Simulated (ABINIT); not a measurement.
# BN (Qingsongite): G0W0 with ABINIT, start to end

Aim: the G0W0 gap of BN (Qingsongite) on LDA, step by step.

Main program and level: ABINIT 10.8.3; LDA and many-body steps on it, plane waves.

## Step 1: Set-up

The structure is cubic, space group F-43m (No. 216). Conventional cell: a = 3.615 Å, b = 3.615 Å, c = 3.615 Å, α = 90.00°, β = 90.00°, γ = 90.00°. Nearest to B lie 4 N at 1.57 Å. N has 4 B at 1.57 Å nearest. Farther neighbours and most contacts between anions are not listed.

Coordinates:

```cif
data_structure
_symmetry_space_group_name_H-M 'P 1'
_symmetry_Int_Tables_number 1
_cell_length_a 2.5562
_cell_length_b 2.5562
_cell_length_c 2.5562
_cell_angle_alpha 60.000
_cell_angle_beta 60.000
_cell_angle_gamma 60.000
_cell_volume 11.81
loop_
_atom_site_label
_atom_site_type_symbol
_atom_site_fract_x
_atom_site_fract_y
_atom_site_fract_z
_atom_site_occupancy
B1 B 0.00000 0.00000 0.00000 1
N2 N 0.25000 0.25000 0.25000 1
```

The cell and positions come from the Crystallography Open Database and are kept as given unless a step says otherwise.

## Step 2: Ground state

This step: ABINIT 10.8.3; DFT, LDA, plane waves, norm-conserving pseudopotentials.

The ground-state density comes first.

run.abi reads:

```
acell 3*1.0 Angstrom
rprim 
  -0.000000000000 1.807500000000 1.807500000000
  1.807500000000 0.000000000000 1.807500000000
  1.807500000000 1.807500000000 -0.000000000000
ntypat 2
znucl 5 7
natom 2
typat 1 2
xred 
  0.000000000000 0.000000000000 0.000000000000
  0.250000000000 0.250000000000 0.250000000000
pp_dirpath "pseudos"
pseudos "B.upf, N.upf"
ecut 36
ngkpt 10 10 10
nshiftk 1
shiftk 0 0 0
kptopt 1
chksymbreak 0
nband 9
occopt 1
tolvrs 1e-10
nstep 60
prtwf 0
optforces 0
optstress 0
indata_prefix "in"
outdata_prefix "out"
tmpdata_prefix "tmp"
```

Command:

```bash
OMP_NUM_THREADS=1 mpirun -n 4 abinit run.abi > log
```

Numbers of over 12 decimals in the logs are rounded to 6 here.

The program printed:

```text
.Version 10.8.3 of ABINIT. v10.8.2 released Aug 2026.

 Symmetries : space group F-4 3 m (#216); Bravais cF (face-center cubic)
================================================================================
 Values of the parameters that define the memory need of the present run
     intxc =       0    ionmov =       0      iscf =       7    lmnmax =       4
     lnmax =       4     mgfft =      30  mpssoang =       2    mqgrid =    3001
     natom =       2  nloc_mem =       1    nspden =       1   nspinor =       1
    nsppol =       1      nsym =      24    n1xccc =    2501    ntypat =       2
    occopt =       1   xclevel =       1
-    mband =           9        mffmem =           1         mkmem =          12
       mpw =         845          nfft =       27000          nkpt =          47
================================================================================
  Rough estimation (10% accuracy) of disk space for files :
================================================================================

--------------------------------------------------------------------------------
------------- Echo of variables that govern the present computation ------------
--------------------------------------------------------------------------------
 -outvars: echo values of preprocessed input variables --------
            acell      1.8897261259E+00  1.8897261259E+00  1.8897261259E+00 Bohr

      chksymbreak           0
             ecut      3.60000000E+01 Hartree
-          fftalg         312

              ixc       -1012
              kpt      0.00000000E+00  0.00000000E+00  0.00000000E+00
                       1.00000000E-01  0.00000000E+00  0.00000000E+00
                       2.00000000E-01  0.00000000E+00  0.00000000E+00
                       3.00000000E-01  0.00000000E+00  0.00000000E+00
                       4.00000000E-01  0.00000000E+00  0.00000000E+00
                       5.00000000E-01  0.00000000E+00  0.00000000E+00
                       1.00000000E-01  1.00000000E-01  0.00000000E+00
                       2.00000000E-01  1.00000000E-01  0.00000000E+00
                       3.00000000E-01  1.00000000E-01  0.00000000E+00
   [... 36 further rows ...]
                      -3.00000000E-01  4.00000000E-01  2.00000000E-01
                      -3.00000000E-01  5.00000000E-01  2.00000000E-01
         kptrlatt       10    0    0      0   10    0      0    0   10
          kptrlen      4.83050094E+01
P           mkmem          12
            natom           2
            nband           9
            ngfft          30      30      30
             nkpt          47
            nstep          60
             nsym          24
           ntypat           2
              occ      2.000000  2.000000  2.000000  2.000000  0.000000  0.000000
[...]
optforces           0
        optstress           0
            prtwf           0
            rprim     -0.0000000000E+00  1.8075000000E+00  1.8075000000E+00
[...]
spgroup         216

           tolvrs      1.00000000E-10

             xred      0.0000000000E+00  0.0000000000E+00  0.0000000000E+00
[...]
znucl        5.00000    7.00000

================================================================================

 chkinp: Checking input parameters for consistency.

================================================================================
== DATASET  1 ==================================================================
-   mpi_nproc: 4, omp_nthreads: 1 (-1 if OMP is not activated)

--- !DatasetInfo
iteration_state: {dtset: 1, }
dimensions: {natom: 2, nkpt: 47, mband: 9, nsppol: 1, nspinor: 1, nspden: 1, mpw: 845, }
cutoff_energies: {ecut:  36.0, pawecutdg:  -1.0, }
electrons: {nelect:   8.00000000E+00, charge:   0.00000000E+00, occopt:   1.00000000E+00, tsmear:   1.00000000E-02, }

 Real(R)+Recip(G) space primitive vectors, cartesian coordinates (Bohr,Bohr^-1):
 R(1)=  0.0000000  3.4156800  3.4156800  G(1)= -0.1463837  0.1463837  0.1463837
 R(2)=  3.4156800  0.0000000  3.4156800  G(2)=  0.1463837 -0.1463837  0.1463837
 R(3)=  3.4156800  3.4156800  0.0000000  G(3)=  0.1463837  0.1463837 -0.1463837
 Unit cell volume ucvol=  7.9700586E+01 bohr^3
 Angles (23,13,12)=  6.00000000E+01  6.00000000E+01  6.00000000E+01 degrees

 getcut: wavevector=  0.0000  0.0000  0.0000  ngfft=  30  30  30
         ecut(hartree)=     36.000   => boxcut(ratio)=   2.30194

 getcut : COMMENT -
  Note that boxcut > 2.2 ; recall that boxcut=Gcut(box)/Gcut(sphere) = 2
  is sufficient for exact treatment of convolution.
  Such a large boxcut is a waste : you could raise ecut
  e.g. ecut=   47.690509 Hartrees makes boxcut=2

--- Pseudopotential description ------------------------------------------------
- B Generated using ONCVPSP code by D. R. Hamann
-  5.00000   3.00000  180309                  znucl, zion, pspdat
12 -1012 1 -1 1498                            pspcod,pspxc,lmax,lloc,mmax
     nproj     2     2
  pspatm : epsatm=    3.19369156
         --- l  ekb(1:nproj) -->
[...]
pspatm: atomic psp has been read  and splines computed

- N Generated using ONCVPSP code by D. R. Hamann
-  7.00000   5.00000  180309                  znucl, zion, pspdat
12 -1012 1 -1 1058                            pspcod,pspxc,lmax,lloc,mmax
     nproj     2     2
  pspatm : epsatm=    5.30777321
         --- l  ekb(1:nproj) -->
[...]
1   -4.361519   -1.032581
 pspatm: atomic psp has been read  and splines computed

   6.80117181E+01                                ecore*ucvol(ha*bohr**3)
--------------------------------------------------------------------------------

_setup2: Arith. and geom. avg. npw (full set) are     822.053     822.026

================================================================================

--- !BeginCycle
iteration_state: {dtset: 1, }
solver: {iscf: 7, nstep: 60, nline: 4, wfoptalg: 0, }
tolerances: {tolvrs: 1.00E-10, }

     iter   Etot(hartree)      deltaE(h)  residm     vres2
 ETOT  1  -13.373554539444    -1.337E+01 1.869E-01 1.738E+02
 ETOT  2  -13.391633272754    -1.808E-02 9.444E-03 1.256E+02
 ETOT  3  -13.425109141040    -3.348E-02 4.998E-03 7.355E-01
 ETOT  4  -13.425279588231    -1.704E-04 5.349E-03 1.834E-03
 ETOT  5  -13.425279820482    -2.323E-07 8.607E-04 3.082E-05
 ETOT  6  -13.425279826115    -5.633E-09 7.308E-04 1.019E-06
 ETOT  7  -13.425279826320    -2.047E-10 5.727E-04 1.030E-09
 ETOT  8  -13.425279826320    -1.599E-13 6.420E-04 5.655E-12

 At SCF step    8       vres2   =  5.66E-12 < tolvrs=  1.00E-10 =>converged.

--- !ResultsGS
iteration_state: {dtset: 1, }
comment   : Summary of ground state results
lattice_vectors:
- [ -0.0000000,   3.4156800,   3.4156800, ]
- [  3.4156800,   0.0000000,   3.4156800, ]
- [  3.4156800,   3.4156800,  -0.0000000, ]
lattice_lengths: [   4.83050,    4.83050,    4.83050, ]
lattice_angles: [ 60.000,  60.000,  60.000, ] # degrees, (23, 13, 12)
lattice_volume:   7.9700586E+01
convergence: {deltae: -1.599E-13, res2:  5.655E-12, residm:  6.420E-04, diffor:  0.000E+00, }
etotal    :  -1.34252798E+01
entropy   :   0.00000000E+00
fermie    :   2.94210603E-01
cartesian_stress_tensor: null
pressure_GPa: null
xred      :
- [  0.0000E+00,   0.0000E+00,   0.0000E+00,  B]
- [  2.5000E-01,   2.5000E-01,   2.5000E-01,  N]
cartesian_forces: null
force_length_stats: {min: null, max: null, mean: null, }

 Integrated electronic density in atomic spheres:
 ------------------------------------------------
 Atom  Sphere_radius  Integrated_density
    1        2.00000          3.31747834
    2        2.00000          5.72805975
================================================================================

 ----iterations are completed or convergence reached----

 Mean square residual over all n,k,spin=   26.307E-07; max=  64.199E-05
 reduced coordinates (array xred) for    2 atoms
       0.000000000000      0.000000000000      0.000000000000
       0.250000000000      0.250000000000      0.250000000000
 rms dE/dt=  0.0000E+00; max dE/dt=  0.0000E+00; dE/dt below (all hartree)
    1       0.000000000000      0.000000000000      0.000000000000
    2       0.000000000000      0.000000000000      0.000000000000

 cartesian coordinates (angstrom) at end:
    1      0.000000     0.000000     0.000000
    2      0.903750     0.903750     0.903750
 length scales=  1.889726125908  1.889726125908  1.889726125908 bohr
              =  1.000000000000  1.000000000000  1.000000000000 angstroms
 prteigrs : about to open file out_EIG
 Fermi (or HOMO) energy (hartree) =   0.29421   Average Vxc (hartree)=  -0.48548
 Eigenvalues (hartree) for nkpt=  47  k points:
 kpt#   1, nband=  9, wtk=  0.00100, kpt=  0.0000  0.0000  0.0000 (reduced coord)
  -0.44300    0.29421    0.29421    0.29421    0.61568    0.61568    0.61568    0.67793
   1.19366
 prteigrs : prtvol=0 or 1, do not print more k-points.

--- !EnergyTerms
iteration_state     : {dtset: 1, }
comment             : Components of total free energy in Hartree
kinetic             :  9.44478844231263E+00
hartree             :  1.77271654246147E+00
xc                  : -4.35042966599806E+00
Ewald energy        : -1.31703929426445E+01
psp_core            :  8.53340249781675E-01
local_psp           : -6.80784439827319E+00
non_local_psp       : -1.16745805396034E+00
total_energy        : -1.34252798263203E+01
total_energy_eV     : -3.65320474814379E+02
band_energy         :  5.51228754875518E-02

== END DATASET(S) ==============================================================
================================================================================

 -outvars: echo values of variables after computation  --------
           etotal     -1.3425279826E+01
            nband           9
             nkpt          47
          spgroup         216
 [... the other variables as echoed above ...]

 Calculation completed.
```

The job ended after 4.1 s (4 MPI ranks of Arm Neoverse V2, shared host; peak memory 0.25 GiB).

This step gave:

| Property | Result |
| --- | --- |
| total energy | -365.3205 eV |
| gap | 4.420 eV |
| k of the valence top | 0, 0, 0 |
| k of the conduction bottom | 0.5, 0.5, 0 |
| least direct gap | 8.748 eV |

The gap is indirect, with the least direct gap 4.33 eV higher.

(Continued in part 2 of 3.)

[Paths, hosts, dates, memory and timing lines, banners, echoed tables and standing remarks are left out of the program output.]

[Logs are printed without paths, hosts, clocks, repeated set-up lines and the standing remarks that a program may print on its own settings, such as how far it seeks lower states.]

[Runs of the session that timed out or met a known fault of the program may be left out.]

[Hosts, paths, dates, database ids (printed as entryN), source tags and the programs' standing remarks are cut or masked in the printed files.]

[G0W0 gaps are taken among the corrected bands and points alone; a level outside them can change the order at an edge.]

[Where the unnamed code stands beside ABINIT at settings called matched, ABINIT's density can come from a denser mesh and the files from another edition; pairs whose starting gaps differed by over 0.03 eV were left out, so agreement reads better than it is.]
